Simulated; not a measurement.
## Decaying states in the gap of LiHF2

Aim: the decay constants that govern tunnelling through LiHF2.

Method: PBE DFT, plane waves, PAW files, in the first sound run; inputs show where later runs differ.

### Step 1. Starting point

The structure is monoclinic, space group C2/m (No. 12). The conventional cell has a = 5.095 Å, b = 3.070 Å, c = 4.903 Å, α = 90.00°, β = 121.02°, γ = 90.00°. Nearest to Li lie 6 F at 2.00 to 2.04 Å. Nearest to H lie 2 F at 1.14 Å. F has 1 H at 1.14 Å and 3 Li at 2.00 to 2.04 Å nearest. Farther neighbours and most contacts between anions are not listed.

### Step 2. The bulk crystal and its band edges

The energy window and the wavevectors of the next steps follow from the band edges, so these are searched first, off the mesh as well.

The input, input.yaml:

```yaml
crystal:
  lattice:
    - [2.547496, -1.534899, 0.0]
    - [2.547496, 1.534899, 0.0]
    - [-2.526944, 0.0, 4.20152]
  atoms:
    - { symbol: Li, position: [0.0, 0.0, 0.0] }
    - { symbol: H, position: [0.0, 0.0, 0.5] }
    - { symbol: F, position: [0.209803, 0.209803, 0.750702] }
    - { symbol: F, position: [0.790197, 0.790197, 0.249298] }
kpoints:
  mp_grid: { grid: [9, 9, 5] }
  band_path: { path: [VBM, CBM], npoints: 30 }
scf:
  occupations: { method: fixed }
hamiltonian:
  xc: pbe
output:
  eigenvalues: true
```

Launch:

```console
$ dft run input.yaml --threads 2 --pin off --max-ram 4096MiB --backend cpu --events-out ev --progress --plain --runs-dir out
```

Numbers of over 12 decimals in the logs are rounded to 6 here.

The log of the run:

```text
Engine: dft, aarch64-unknown-linux-gnu
Pseudopotentials: kind: paw
Pseudopotential: Li, paw, valence charge 3, recommended cutoff 420 eV (normal), Li.paw
Pseudopotential: H, paw, valence charge 1, recommended cutoff 420 eV (normal), H.paw
Pseudopotential: F, paw, valence charge 7, recommended cutoff 420 eV (normal), F.paw
Functional definition: PBE
  parameter kappa = 0.804
  parameter beta = 0.066725
  exchange = pbe_x(kappa = kappa, mu = beta*pi^2/3)
  correlation = pbe_c(beta = beta)
Crystal: 4 atoms, lattice volume = 32.857 Å³
Basis set: ecut = 420 eV, 637 PW (Γ)
Bands: 13, of which v1, the nominal top of the filled ones, is band 9 counted from 1 (8 counted from 0)
Symmetry: 4 space group operations
Space group: C2/m (ITA 12), of the structure as read, at distance tolerance 3.2e-5 Å
k-points: 115 of 405
Non-local potential: Li, projectors of the file, l = 0: 3, l = 1: 2, l = 2: 1
Non-local potential: H, projectors of the file, l = 0: 2, l = 1: 1
Non-local potential: F, projectors of the file, l = 0: 2, l = 1: 2, l = 2: 1
PAW form: soft (Blöchl's): semilocal exchange-correlation on the pseudo side does not see the compensation charge
PAW one-centre angular grid: Li, 110 points (default); XC on 64 Gauss nodes
PAW one-centre angular grid: H, 110 points (default); XC on 64 Gauss nodes
PAW one-centre angular grid: F, 110 points (default); XC on 64 Gauss nodes
Initial density: superposition of atomic densities (neutral atoms: chi_scale 0, normalization atom), corrected by the library's trained network
Initial wavefunctions: pseudopotential atomic-orbital guess
Functional: x = pbe(κ = 0.804, μ = 0.219515), c = pbe(β = 0.066725)
SCF iter   1: F=—  HF=-1840.937110 eV  |F-HF|=—  |Δ(HF+E_count)|=         —  Δρ=1.15e-3  dr2=1.31e-4  ethr=1.77e-3  ⟨swp⟩=4.0  Hψ=7361  notcnv=0  defer=148
preconditioner: auto → none  [insulator: Δε(μ)=8.534 eV  Ē_g=21.101 eV  n_scr=4 (ndim 8)  ℏωp=25.9 eV  f_vac=0.058  ε∞_Penn≈2.5]
SCF iter   2: F=—  HF=-1840.938016 eV  |F-HF|=—  |Δ(HF+E_count)|=   9.06e-4  Δρ=5.98e-4  dr2=2.99e-5  ethr=7.27e-7  ⟨swp⟩=2.0  Hψ=3369  notcnv=0  defer=230
SCF iter   3: F=—  HF=-1840.938340 eV  |F-HF|=—  |Δ(HF+E_count)|=   3.24e-4  Δρ=2.66e-4  dr2=1.16e-5  ethr=1.66e-7  ⟨swp⟩=2.0  Hψ=2645  notcnv=0  defer=230
SCF iter   4: F=—  HF=-1840.938350 eV  |F-HF|=—  |Δ(HF+E_count)|=   9.86e-6  Δρ=3.65e-5  dr2=1.53e-7  ethr=6.46e-8  ⟨swp⟩=2.0  Hψ=2202  notcnv=0  defer=230
iter 5 did not close the SCF: its close was put off for the readings that it lacked (scf_convergence_deferred on its scf_iter line)
SCF iter   5: F=-1840.938350 eV  HF=-1840.938350 eV  |F-HF|=4.25e-9  |Δ(HF+E_count)|=   2.26e-7  Δρ=5.27e-6  dr2=5.07e-9  ethr=8.51e-10  ⟨swp⟩=2.6  Hψ=2621  notcnv=0  defer=230
SCF iter   6: F=-1840.938350 eV  HF=-1840.938350 eV  |F-HF|=4.76e-10  |Δ(HF+E_count)|=   5.30e-9  Δρ=1.04e-6  dr2=1.18e-10  ethr=2.82e-11  ⟨swp⟩=3.7  Hψ=6283  notcnv=0
SCF 1 converged in 6 iterations: F = -1840.938350 eV  dr2 = 1.18e-10
  greatest PAW one-centre occupation: 1.000 electrons in one spin orbital (limit 2), on the Li atom at site 0 (counted from 0), in its partial waves of l = 0
NSCF: frozen V_eff on 68 k-points
NSCF: frozen V_eff on 68 k-points
[...]
SCF converged after 6 iterations
Free energy (F): -1840.938350 eV
Harris-Foulkes:  -1840.938350 eV  (|F-HF|=4.76e-10)
Internal energy: -1840.938350 eV  (E = F + TS)
E sigma→0 (E₀):  -1840.938350 eV
Fermi energy:    -0.920734 eV
--- Per-component energies (eV) ---
  E_band       = -196.866373
  E_kinetic    = 450.077327
  E_local      = -1341.655274  (includes V_loc(G=0)·N_el)
  E_nonlocal   = 115.423919
  E_hartree    = 478.158003
  E_xc         = -180.032838
  E_vxc        = -230.946197  (∫ρ·V_xc dr)
  E_paw        = -423.112506  (= ΣΔE_a)
  E_vpaw       = -146.085794  (= ΣTr[D̂ρ^β])
  E_aug_tail   = 0.003373  (compensation charges beyond the density's cutoff)
  E_ewald      = -939.800354
  E_smearing   = -0.000000  (= −TS)
  E_closure    = -0.000000  (closes the sum)
  Σ components = -1840.938350   (vs F -1840.938350, Δ=0.00e0)
--- Band table (eV; the first three rows and the last of 115) ---
  k-point 0: bands = [... 5 lower, -1.2468, -1.1609, -1.1383, -1.0084, 7.6127, 11.9685, 16.8524, 18.1043]
  k-point 1: bands = [... 5 lower, -1.3533, -1.2663, -1.0887, -1.0332, 8.0226, 11.7679, 16.7477, 18.2290]
  k-point 2: bands = [... 5 lower, -1.4436, -1.3333, -1.0471, -0.9445, 8.6979, 11.5210, 16.2666, 18.3426]
  k-point 114: bands = [... 5 lower, -2.5287, -1.9028, -1.6253, -1.3527, 11.6589, 13.9265, 15.4593, 16.3460]
```

The job ended after 7.8 s (2 threads of Arm Neoverse N1, shared host; peak memory 0.29 GiB; 11 s of CPU time).

Reading the cycles: dr2 is the Hartree energy of the density residual (eV), the measure of convergence; HF is the Harris–Foulkes estimate of the energy, which meets the free energy F at convergence.

Numbers from this step:

| Quantity | Value |
| --- | --- |
| free energy | -1840.9383 eV |
| Fermi energy | -0.9207 eV |
| gap on the k-mesh | 8.533 eV |
| gap on path | 8.530 eV, by band count; negative where bands overlap |
| direct gap on path | 8.621 eV |
| edge places on path | 0, 0.8776 1/A along the path |

The electronic bands at the labelled points (eV, zero at the Fermi level (highest filled level under fixed occupations); # counts the bands kept):

```
  point     #3     #4     #5     #6
    VBM  -0.71  -0.69  -0.23   0.00
halfway  -0.60  -0.49  -0.10  -0.07
    CBM  -0.33  -0.24  -0.22  -0.09
```

The electronic bands as a text plot (rows in eV; labels by their first letter):

```
   -0.1 |********************************************************
   -0.3 |*                                  *********************
   -0.6 |       ***************************************
   -0.8 |********************           *****
   -1.0 |                           ****
   -1.2 |                     ******
   -1.5 |***           *******
   -1.7 |   ***********
   -1.9 |
   -2.1 |
   -2.4 |
   -2.6 |
   -2.8 |
   -3.0 |
   -3.3 |
   -3.5 |
   -3.7 |
   -3.9 |
   -4.2 |
   -4.4 |   ***************
   -4.6 |***               *******
   -4.8 |                         ********
   -5.1 |                                 *******
   -5.3 |                                        ****************
         V                                                      C
```

The searched edges give 8.53 eV, against 8.53 eV on the mesh.

### Step 3. Decaying states in the gap, plane (010), k-mesh 14×14×14

This step: PBE DFT, plane waves, PAW files; complex bands by layer matching along the plane's normal.

The same crystal is laid in a cell whose first two vectors span the (010) plane (indices of the standard conventional cell, whose axes can be ordered otherwise than in the bulk input). At fixed energy and wavevector in the plane the solver finds all kz, real and complex. A few wavevectors are listed, (0, 0), (-0.3906, 0.3177) and (0.5, 0) in units of the plane's reciprocal vectors; the slowest state needn't be among them.

The input, input.yaml:

```yaml
crystal:
  lattice:
    - [4.9028783678, 0.0, 0.0]
    - [2.2769189826, 4.3661517137, 0.0]
    - [-1.3129796926, 2.1830758569, 1.534899]
  atoms:
    - { symbol: Li, position: [0.0, 0.0, 0.0] }
    - { symbol: H, position: [0.5, 0.0, 0.0] }
    - { symbol: F, position: [0.459101, 0.790197, 0.0] }
    - { symbol: F, position: [0.540899, 0.209803, 0.0] }
kpoints:
  mp_grid: { grid: [14, 14, 14] }
scf:
  occupations: { method: fixed }
hamiltonian:
  xc: pbe
output:
  eigenvalues: true
  transmission:
    leads: [[0, 0]]
    kpoints: [[0.0, 0.0], [-0.3906, 0.3177], [0.5, 0.0]]
    e_range: [-1.0, 9.53]
    de: 0.26
```

The log of the run:

```text
[...]
Crystal: 4 atoms, lattice volume = 32.857 Å³
Basis set: ecut = 420 eV, 637 PW (Γ)
Bands: 13, of which v1, the nominal top of the filled ones, is band 9 counted from 1 (8 counted from 0)
Symmetry: 4 space group operations
[...]
k-points: 744 of 2744
[...]
SCF iter   1: F=—  HF=-1840.937175 eV  |F-HF|=—  |Δ(HF+E_count)|=         —  Δρ=1.16e-3  dr2=1.32e-4  ethr=1.77e-3  ⟨swp⟩=4.0  Hψ=47522  notcnv=0  defer=957
[...]
SCF iter   6: F=-1840.938412 eV  HF=-1840.938412 eV  |F-HF|=4.62e-10  |Δ(HF+E_count)|=   5.19e-9  Δρ=9.80e-7  dr2=1.08e-10  ethr=2.71e-11  ⟨swp⟩=3.7  Hψ=40548  notcnv=0
SCF 1 converged in 6 iterations: F = -1840.938412 eV  dr2 = 1.08e-10
[...]
transmission: 2 of 6 steps passed
transmission: 4 of 6 steps passed
transmission: 6 of 6 steps passed
SCF converged after 6 iterations
Free energy (F): -1840.938412 eV
[...]
Internal energy: -1840.938412 eV  (E = F + TS)
E sigma→0 (E₀):  -1840.938412 eV
Fermi energy:    -0.919398 eV
[...]
--- Band table (eV; the first three rows and the last of 744) ---
  k-point 0: bands = [... 5 lower, -1.2467, -1.1609, -1.1383, -1.0083, 7.6128, 11.9686, 16.8526, 18.1044]
  k-point 1: bands = [... 5 lower, -1.3723, -1.2984, -1.2147, -1.0140, 8.0308, 12.4050, 16.6901, 17.6154]
  k-point 2: bands = [... 5 lower, -1.8069, -1.4558, -1.3502, -1.0510, 9.0761, 13.4889, 16.0465, 17.3181]
  k-point 743: bands = [... 5 lower, -2.4534, -1.6310, -1.5996, -1.5812, 11.3551, 13.9399, 15.4762, 16.6072]
--- Transmission ---
  basis      : 193 plane waves across, 2 finite elements along
  points     : 3, as listed
  energies   : 41 from -1.000000 to 9.400000 eV about the Fermi level, 0.260000 eV apart; the leads are filled to 4.266122 eV, and channels, transmission and decay are at 4.200000 eV
  crystal 0  : Li1H1F2, at the sites [0, 0], period 1.5349 Å: whole cells are its period
    offset         : up to 0.0000 Å between an atom of the period and one for which it stands
    channels       : 0.000000e0 a spin
    conductance    : none, the energies end too early or step too widely for 300 K: set another output.transmission.e_range or a lower de, or, where they end at an eighth of basis.ecutwfc, a higher one
    slowest decay  : 0.6593 /Å at (0.0000, 0.0000)
```

Run time: 56 s. Hardware: 2 threads; peak memory 0.51 GiB.

This step gave:

```yaml
free_energy: -1840.9384 eV
fermi_energy: -0.9194 eV
gap_on_the_k_mesh: 8.532 eV
level_to_which_the_leads_are_filled: 4.266 eV from the Fermi level
decay_constant_at_the_filling_level_zone_centre: 0.6593 Å⁻¹
decay_constant_at_the_filling_level_slowest_listed_point: 0.6593 Å⁻¹
```

K parallel (0, 0); values up to 1.5 1/Å, a degenerate pair printed once or twice; energies at which all values exceed this have no row. Table of Im kz of the slowest decaying states by energy, zero at the highest filled level on the SCF mesh:

```
energy (eV)  decay 1 (Å⁻¹)  decay 2 (Å⁻¹)  decay 3 (Å⁻¹)  decay 4 (Å⁻¹)
      -1.00          0.343          0.909           1.19           1.25
      -0.48          0.335          0.583           1.17           1.27
       0.04          0.247          0.315          0.359          0.670
       0.56          0.453          0.487          0.513          0.735
       1.08          0.534          0.597          0.603          0.782
       1.60          0.586          0.665          0.667          0.817
       2.12          0.622          0.710          0.716          0.843
       2.64          0.645          0.744          0.752          0.863
       3.16          0.658          0.768          0.779          0.877
       3.68          0.663          0.785          0.798          0.888
       4.20          0.659          0.797          0.811          0.894
       4.72          0.648          0.804          0.819          0.898
       5.24          0.630          0.806          0.823          0.899
       5.76          0.602          0.804          0.822          0.897
       6.28          0.565          0.799          0.818          0.893
       6.80          0.514          0.790          0.810          0.887
       7.32          0.446          0.777          0.799          0.878
       7.84          0.349          0.760          0.784          0.867
       8.36           0.18          0.739          0.764          0.855
       8.88          0.713          0.741          0.839           1.20
       9.40          0.682          0.712          0.822           1.17
```

K parallel (-0.3906, 0.3177); values up to 1.5 1/Å, a degenerate pair printed once or twice; energies at which all values exceed this have no row. The Im kz of the slowest decaying states by energy, zero at the highest filled level on the SCF mesh:

```
energy (eV)  decay 1 (Å⁻¹)  decay 2 (Å⁻¹)  decay 3 (Å⁻¹)  decay 4 (Å⁻¹)
      -1.00          0.292          0.548           1.40           1.43
      -0.48          0.165          0.212          0.397           1.30
       0.04          0.142          0.443          0.572          0.707
       0.56          0.463          0.555          0.855          0.975
       1.08          0.580          0.624          0.816          0.993
       1.60          0.649          0.672          0.828          0.946
       2.12          0.694          0.706          0.848          0.947
       2.64          0.723          0.731          0.866          0.955
       3.16          0.741          0.748          0.882          0.962
       3.68          0.751          0.760          0.894          0.968
       4.20          0.755          0.766          0.903          0.972
       4.72          0.753          0.768          0.908          0.974
       5.24          0.746          0.766          0.910          0.974
       5.76          0.734          0.761          0.909          0.971
       6.28          0.717          0.751          0.904          0.966
       6.80          0.695          0.737          0.896          0.960
       7.32          0.665          0.719          0.884          0.951
       7.84          0.628          0.695          0.869          0.940
       8.36          0.581          0.666          0.849          0.928
       8.88          0.519          0.629          0.825          0.913
       9.40          0.435          0.582          0.796          0.896
```

K parallel (0.5, 0); values up to 1.5 1/Å, a degenerate pair printed once or twice; energies at which all values exceed this have no row. The Im kz of the slowest decaying states by energy, zero at the highest filled level on the SCF mesh:

```
energy (eV)  decay 1 (Å⁻¹)  decay 2 (Å⁻¹)  decay 3 (Å⁻¹)  decay 4 (Å⁻¹)
      -1.00         0.0832          0.204          0.520          0.956
      -0.48          0.358          0.780           1.13              -
       0.04          0.276          0.688          0.795          0.951
       0.56          0.496          0.806          0.910           1.17
       1.08          0.605          0.830           1.03           1.28
       1.60          0.675          0.851           1.10           1.35
       2.12          0.725          0.868           1.15           1.40
       2.64          0.761          0.880           1.19           1.43
       3.16          0.788          0.889           1.22           1.41
       3.68          0.808          0.894           1.24           1.39
       4.20          0.822          0.895           1.26           1.37
       4.72          0.831          0.893           1.29           1.34
       5.24          0.835          0.888           1.32           1.50
       5.76          0.836          0.880           1.31           1.47
       6.28          0.832          0.869           1.31           1.45
       6.80          0.823          0.855           1.30           1.43
       7.32          0.808          0.840           1.27           1.42
       7.84          0.784          0.824           1.23           1.42
       8.36          0.750          0.807           1.18           1.41
       8.88          0.704          0.787           1.14           1.41
       9.40          0.640          0.764           1.10           1.40
```

At the listed wavevectors the last open channel is at -0.22 eV and the next at +8.62 eV on the grid. At +4.20 eV, the grid energy nearest the filling level (the middle of the gap on the SCF mesh), the slowest state at the listed wavevectors decays with κ = 0.659 Å⁻¹, its amplitude falling by e over 1.5 Å. Through 1 nm of this crystal that state's transmission falls by exp(−2 × 0.659 Å⁻¹ × 10 Å) = 1.9e-6.

[end of part 1 of 3]

[Logs are printed without paths, hosts, clocks, repeated set-up lines and the standing remarks that a program may print on its own settings, such as how far it seeks lower states.]

[Hosts, paths, dates, database ids (printed as entryN), source tags and the programs' standing remarks are cut or masked in the printed files.]
